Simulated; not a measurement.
**Tuning the hybrid under G0W0: Cs2CoAgF6 (Fm-3m)**

Aim: G0W0 for Cs2CoAgF6 (Fm-3m) as the exact-exchange fraction of the start is raised.

Method: G0W0 on a series of starts, plane waves, PAW.

Most raw output is cut from this account.

In doubt: one-shot GW on d or f shells is unsure, so the values of those runs are not to be relied on; masses and optical values from hybrid runs of this build are listed as unsure, which bears on the screening that GW takes from such a start.

## (1) Starting point

The structure is cubic, space group Fm-3m (No. 225). The conventional cell has a = 8.946 Å, b = 8.946 Å, c = 8.946 Å, α = 90.00°, β = 90.00°, γ = 90.00°. Nearest to Cs lie 12 F at 3.18 Å. Co has 6 F at 1.90 Å nearest. Nearest to Ag lie 6 F at 2.57 Å. Nearest to F lie 1 Co at 1.90 Å and 1 Ag at 2.57 Å and 4 Cs at 3.18 Å. Farther neighbours and most contacts between anions are not listed.

Structure file:

```cif
data_structure
_symmetry_space_group_name_H-M 'Fm-3m'
_symmetry_Int_Tables_number 225
_cell_length_a 8.9459
_cell_length_b 8.9459
_cell_length_c 8.9459
_cell_angle_alpha 90.000
_cell_angle_beta 90.000
_cell_angle_gamma 90.000
_cell_volume 715.94
loop_
_atom_site_label
_atom_site_type_symbol
_atom_site_symmetry_multiplicity
_atom_site_Wyckoff_symbol
_atom_site_fract_x
_atom_site_fract_y
_atom_site_fract_z
_atom_site_occupancy
Cs1 Cs 8 c 0.25000 0.75000 0.75000 1
Co1 Co 4 a 0.00000 0.00000 0.00000 1
Ag1 Ag 4 b 0.50000 0.00000 0.00000 1
F1 F 24 e 0.50000 0.00000 0.71275 1
```

The cell is the Materials Project's (PBE, PBE+U or r2SCAN) relaxed one; the ions were relaxed with PBE or PBE+U in the database cell. Spin-orbit coupling is left out unless a step names it.

## (2) Start PBE

G0W0 replaces the xc potential by the self-energy, built once from these orbitals. Only a window of levels is corrected, while the sums run over the empty bands that the input names. This step takes PAW set soft_1 files.

This step: G0W0 on PBE, plane waves, PAW; PAW set soft_1.

Contents of input.yaml:

```yaml
crystal:
  lattice:
    - [0.0, 4.4729692616, 4.4729692616]
    - [4.4729692616, 0.0, 4.4729692616]
    - [4.4729692616, 4.4729692616, 0.0]
  atoms:
    - { symbol: Cs, position: [0.25, 0.25, 0.25] }
    - { symbol: Cs, position: [0.75, 0.75, 0.75] }
    - { symbol: Co, position: [0.0, 0.0, 0.0] }
    - { symbol: Ag, position: [0.5, 0.5, 0.5] }
    - { symbol: F, position: [0.212751416, 0.212751416, 0.787248584] }
    - { symbol: F, position: [0.212751416, 0.787248584, 0.787248584] }
    - { symbol: F, position: [0.787248584, 0.787248584, 0.212751416] }
    - { symbol: F, position: [0.212751416, 0.787248584, 0.212751416] }
    - { symbol: F, position: [0.787248584, 0.212751416, 0.787248584] }
    - { symbol: F, position: [0.787248584, 0.212751416, 0.212751416] }
kpoints:
  mp_grid: { grid: [2, 2, 2] }
hamiltonian:
  xc: pbe
  pseudopotentials: { kind: paw, paw: { folder: soft_1 } }
scf:
  occupations: { method: fixed }
gw:
  n_empty_bands: 746
  ecut_chi: 150.0
  qp_bands: [v3, c3]
  qp_kpoints: band_edges
  screening: { model: contour_deformation }
```

Run with:

```bash
dft run input.yaml --threads 2 --pin off --max-ram 92160MiB --backend cuda --events-out ev --progress --plain --runs-dir out --devices 1 --max-vram 13GiB
```

Run time: 16 s. Hardware: 1 × NVIDIA H100 80GB HBM3 (shared by 6 runs) with 2 threads of AMD EPYC 7R13 (Zen 3), shared host; peak memory 1.6 GiB.

This step gave:

- bands summed: 794
- RPA ε∞ on this mesh (eigenvalues): 3.163, 3.163, 3.163
- plane waves in the screening matrix: 725
- q-points in the mesh: 8
- G0W0 gap on the mesh: 2.951 eV
- k of the valence top: 0, -0.5, -0.5
- k of the conduction bottom: 0, -0.5, -0.5
- starting gap on the mesh: 0.8413 eV
- Z at the valence top: 0.6304
- Z at the conduction bottom: 0.6951
- least direct G0W0 gap on the computed points: 2.951 eV

The gap on the mesh goes from 0.84 eV to 2.95 eV, a correction of +2.11 eV, though a band edge has moved to another state.

## (3) Start PBE with 10 % exact exchange

The share of exact exchange in the start is moved, to follow start and result together. These starts are built on PBE, whatever the semilocal base run was.

This step: G0W0 on PBE with a share 0.1 of exact exchange, plane waves, PAW; PAW set soft_1.

input.yaml, as its differences from that of step 2:

```diff
@@ -19,3 +19,3 @@
 hamiltonian:
-  xc: pbe
+  xc: { exchange: pbe, correlation: pbe, exx: { coeff: 0.1 } }
   pseudopotentials: { kind: paw, paw: { folder: soft_1 } }
```

It took 35 s on 1 × NVIDIA H100 80GB HBM3 (shared by 6 runs) with 2 threads; peak memory 1.7 GiB; 45 s of CPU time.

Numbers from this step:

```yaml
bands_summed: 794
rpa_eps_infinity_on_this_mesh_eigenvalues: 2.683, 2.683, 2.683
plane_waves_in_the_screening_matrix: 725
q_points_in_the_mesh: 8
g0w0_gap_on_the_mesh: 4.344 eV
k_of_the_valence_top: 0, 0, 0
k_of_the_conduction_bottom: 0, -0.5, -0.5
starting_gap_on_the_mesh: 2.602 eV
z_at_the_valence_top: 0.7025
z_at_the_conduction_bottom: 0.7425
least_direct_g0w0_gap_on_the_computed_points: 4.351 eV
```

Against the run with 2×2×2 mesh, 746 empty bands, screening to 150 eV, PAW set soft_1 files on PBE, the gap moves by +1.39 eV, while the start moved by +1.76 eV.

## (4) Start PBE with 40 % exact exchange

This step: G0W0 on PBE with a share 0.4 of exact exchange, plane waves, PAW; PAW set soft_1.

input.yaml, as its differences from that of step 3:

```diff
@@ -19,3 +19,3 @@
 hamiltonian:
-  xc: { exchange: pbe, correlation: pbe, exx: { coeff: 0.1 } }
+  xc: { exchange: pbe, correlation: pbe, exx: { coeff: 0.4 } }
   pseudopotentials: { kind: paw, paw: { folder: soft_1 } }
```

It took 40 s on 1 × NVIDIA H100 80GB HBM3 (shared by 6 runs) with 2 threads; peak memory 1.7 GiB; 48 s of CPU time.

This step gave:

```
bands summed                                 : 794
RPA ε∞ on this mesh (eigenvalues)            : 2.065, 2.065, 2.065
plane waves in the screening matrix          : 725
G0W0 gap on the mesh                         : 7.340 eV
k of the valence top                         : 0, 0, -0.5
k of the conduction bottom                   : 0, -0.5, -0.5
starting gap on the mesh                     : 7.040 eV
least direct G0W0 gap on the computed points : 7.774 eV
```

Against the run with 2×2×2 mesh, 746 empty bands, screening to 150 eV, PAW set soft_1 files on PBE with 10 % exact exchange, the gap moves by +3.00 eV, while the start moved by +4.44 eV.

## (5) Start PBE with 60 % exact exchange

This step: G0W0 on PBE with a share 0.6 of exact exchange, plane waves, PAW; PAW set soft_1.

input.yaml, as its differences from that of step 4:

```diff
@@ -19,3 +19,3 @@
 hamiltonian:
-  xc: { exchange: pbe, correlation: pbe, exx: { coeff: 0.4 } }
+  xc: { exchange: pbe, correlation: pbe, exx: { coeff: 0.6 } }
   pseudopotentials: { kind: paw, paw: { folder: soft_1 } }
```

It took 51 s on 1 × NVIDIA H100 80GB HBM3 (shared by 6 runs) with 2 threads; peak memory 1.7 GiB.

This step gave:

| Quantity | Value |
| --- | --- |
| bands summed | 794 |
| RPA ε∞ on this mesh (eigenvalues) | 1.871, 1.871, 1.871 |
| plane waves in the screening matrix | 725 |
| G0W0 gap on the mesh | 7.983 eV |
| k of the valence top | 0, 0, -0.5 |
| k of the conduction bottom | 0, -0.5, -0.5 |
| starting gap on the mesh | 9.783 eV |
| least direct G0W0 gap on the computed points | 8.376 eV |

Against the run with 2×2×2 mesh, 746 empty bands, screening to 150 eV, PAW set soft_1 files on PBE with 40 % exact exchange, the gap moves by +0.64 eV, while the start moved by +2.74 eV.

## (6) Start PBE with 75 % exact exchange

This step: G0W0 on PBE with a share 0.75 of exact exchange, plane waves, PAW; PAW set soft_1.

input.yaml, as its differences from that of step 5:

```diff
@@ -19,3 +19,3 @@
 hamiltonian:
-  xc: { exchange: pbe, correlation: pbe, exx: { coeff: 0.6 } }
+  xc: { exchange: pbe, correlation: pbe, exx: { coeff: 0.75 } }
   pseudopotentials: { kind: paw, paw: { folder: soft_1 } }
```

It took 50 s on 1 × NVIDIA H100 80GB HBM3 (shared by 6 runs) with 2 threads; peak memory 1.7 GiB; 58 s of CPU time.

This step gave:

- bands summed: 794
- RPA ε∞ on this mesh (eigenvalues): 1.770, 1.770, 1.770
- plane waves in the screening matrix: 725
- G0W0 gap on the mesh: 8.431 eV
- k of the valence top: 0, 0, -0.5
- k of the conduction bottom: 0, -0.5, -0.5
- starting gap on the mesh: 11.95 eV
- least direct G0W0 gap on the computed points: 8.782 eV

Against the run with 2×2×2 mesh, 746 empty bands, screening to 150 eV, PAW set soft_1 files on PBE with 60 % exact exchange, the gap moves by +0.45 eV, while the start moved by +2.17 eV.

## (7) Start PBE with 90 % exact exchange

This step: G0W0 on PBE with a share 0.9 of exact exchange, plane waves, PAW; PAW set soft_1.

input.yaml, as its differences from that of step 6:

```diff
@@ -19,3 +19,3 @@
 hamiltonian:
-  xc: { exchange: pbe, correlation: pbe, exx: { coeff: 0.75 } }
+  xc: { exchange: pbe, correlation: pbe, exx: { coeff: 0.9 } }
   pseudopotentials: { kind: paw, paw: { folder: soft_1 } }
```

It took 49 s on 1 × NVIDIA H100 80GB HBM3 (shared by 6 runs) with 2 threads; peak memory 1.6 GiB.

This step gave:

* bands summed: 794
* RPA ε∞ on this mesh (eigenvalues): 1.692, 1.692, 1.692
* plane waves in the screening matrix: 725
* G0W0 gap on the mesh: 8.913 eV
* k of the valence top: 0, 0, -0.5
* k of the conduction bottom: 0, -0.5, -0.5
* starting gap on the mesh: 14.17 eV
* least direct G0W0 gap on the computed points: 9.220 eV

Against the run with 2×2×2 mesh, 746 empty bands, screening to 150 eV, PAW set soft_1 files on PBE with 75 % exact exchange, the gap moves by +0.48 eV, while the start moved by +2.21 eV.

## (8) Start Hartree-Fock

This step: G0W0 on Hartree-Fock, plane waves, PAW; PAW set soft_1.

input.yaml, as its differences from that of step 7:

```diff
@@ -19,3 +19,3 @@
 hamiltonian:
-  xc: { exchange: pbe, correlation: pbe, exx: { coeff: 0.9 } }
+  xc: hf
   pseudopotentials: { kind: paw, paw: { folder: soft_1 } }
```

Wall time 54 s (1 × NVIDIA H100 80GB HBM3 (shared by 6 runs) with 2 threads); peak memory 1.6 GiB.

This step gave:

* bands summed: 794
* RPA ε∞ on this mesh (eigenvalues): 1.654, 1.654, 1.654
* plane waves in the screening matrix: 725
* G0W0 gap on the mesh: 9.402 eV
* k of the valence top: 0, 0, -0.5
* k of the conduction bottom: 0, -0.5, -0.5
* starting gap on the mesh: 15.36 eV
* least direct G0W0 gap on the computed points: 9.686 eV

Against the run with 2×2×2 mesh, 746 empty bands, screening to 150 eV, PAW set soft_1 files on PBE with 90 % exact exchange, the gap moves by +0.49 eV, while the start moved by +1.20 eV.

## (9) The series

All with 2×2×2 mesh, 746 empty bands, screening to 150 eV, PAW set soft_1 files. The hybrids mix exact exchange into PBE; the row at zero is PBE, and that at one is Hartree-Fock, without correlation. Times are wall times on 1 × NVIDIA H100 80GB HBM3 (shared by 6 runs) with 2 threads of AMD EPYC 7R13 (Zen 3), shared host, good to a factor of about two.

```csv
exact-exchange fraction,starting gap (eV),G0W0 gap (eV),shift (eV),mean RPA ε∞,time
0,0.84,2.95,+2.11,3.16,16 s
0.1,2.60,4.34,+1.74,2.68,35 s
0.4,7.04,7.34,+0.30,2.07,40 s
0.6,9.78,7.98,−1.80,1.87,51 s
0.75,11.95,8.43,−3.52,1.77,50 s
0.9,14.17,8.91,−5.25,1.69,49 s
1,15.36,9.40,−5.96,1.65,54 s
```

The parts of the quasiparticle energy at the two band edges (eV; QP = start + Σx + Σc − Vxc):

```csv
run,edge,start,Σx,Σc,Vxc,Z,QP
PBE,valence top,5.49,-42.15,8.67,-32.92,0.63,4.93
PBE,conduction bottom,6.35,-19.71,-6.34,-27.58,0.70,7.88
Hartree-Fock,valence top,-2.02,-35.91,2.74,-35.88,0.91,0.69
Hartree-Fock,conduction bottom,13.56,-10.41,-3.49,-10.43,0.92,10.09
```

For a hybrid start, Vxc holds its share of exact exchange. Where G0W0 reorders the edges (PBE and Hartree-Fock), the two states listed lie further apart at the start than the starting gap.

## (10) Outcome

| Property | Result |
| --- | --- |
| PBE | start 0.84 eV, G0W0 2.95 eV |
| PBE with 10 % exact exchange | start 2.60 eV, G0W0 4.34 eV |
| PBE with 40 % exact exchange | start 7.04 eV, G0W0 7.34 eV |
| PBE with 60 % exact exchange | start 9.78 eV, G0W0 7.98 eV |
| PBE with 75 % exact exchange | start 11.95 eV, G0W0 8.43 eV |
| PBE with 90 % exact exchange | start 14.17 eV, G0W0 8.91 eV |
| Hartree-Fock | start 15.36 eV, G0W0 9.40 eV |
| known limits | not at the basis limit; no spin polarisation; d shell near the gap, gap tends to lie low; d states lean on the start; no spin-orbit coupling; coarse k mesh |

In words: From 0 to 1 the starting gap changes by +14.52 eV and the G0W0 gap by +6.45 eV, while the mean ε∞ goes from 3.16 to 1.65. The correction changes sign near 0.43, where start and G0W0 agree at about 7.43 eV; one over ε∞ there is 0.49. Bands and cutoff are finite, so the gap is not at the basis limit. The miss can reach some tenths of an eV and take either sign; the mesh is an error of its own. The 2×2×2 mesh is coarse for this cell (its supercell is 13 Å along the shortest edge). The RPA ε∞ on it, from the PBE start, is 3.16; such meshes misread the long-range screening, most where the gap is narrow. The program warns that the mesh is coarse for exact exchange, which bears on the hybrid start's gap. The runs have no spin polarisation. For a closed low-spin shell that is the natural state; where a d or f shell is open it is a constraint, and the gap is then not the crystal's own. A d shell, filled or nearly so, lies near the gap. One-shot GW converges very slowly in bands there, not always from below, and on a semilocal start the gap tends to come out low; starts rich in exact exchange can overshoot instead. With d states at the gap, one-shot GW leans hard on its start. The many-body steps are scalar-relativistic: spin-orbit coupling is not in them.

[Paths, hosts, dates, memory and timing lines, banners, echoed tables and standing remarks are left out of the program output.]

[Logs are printed without paths, hosts, clocks, repeated set-up lines and the standing remarks that a program may print on its own settings, such as how far it seeks lower states.]

[Runs of the session that timed out or met a known fault of the program may be left out.]

[Cells called generated may have been cut or substituted from an entry of the Crystallography Open Database or the Materials Project.]

[Hosts, paths, dates, database ids (printed as entryN), source tags and the programs' standing remarks are cut or masked in the printed files.]
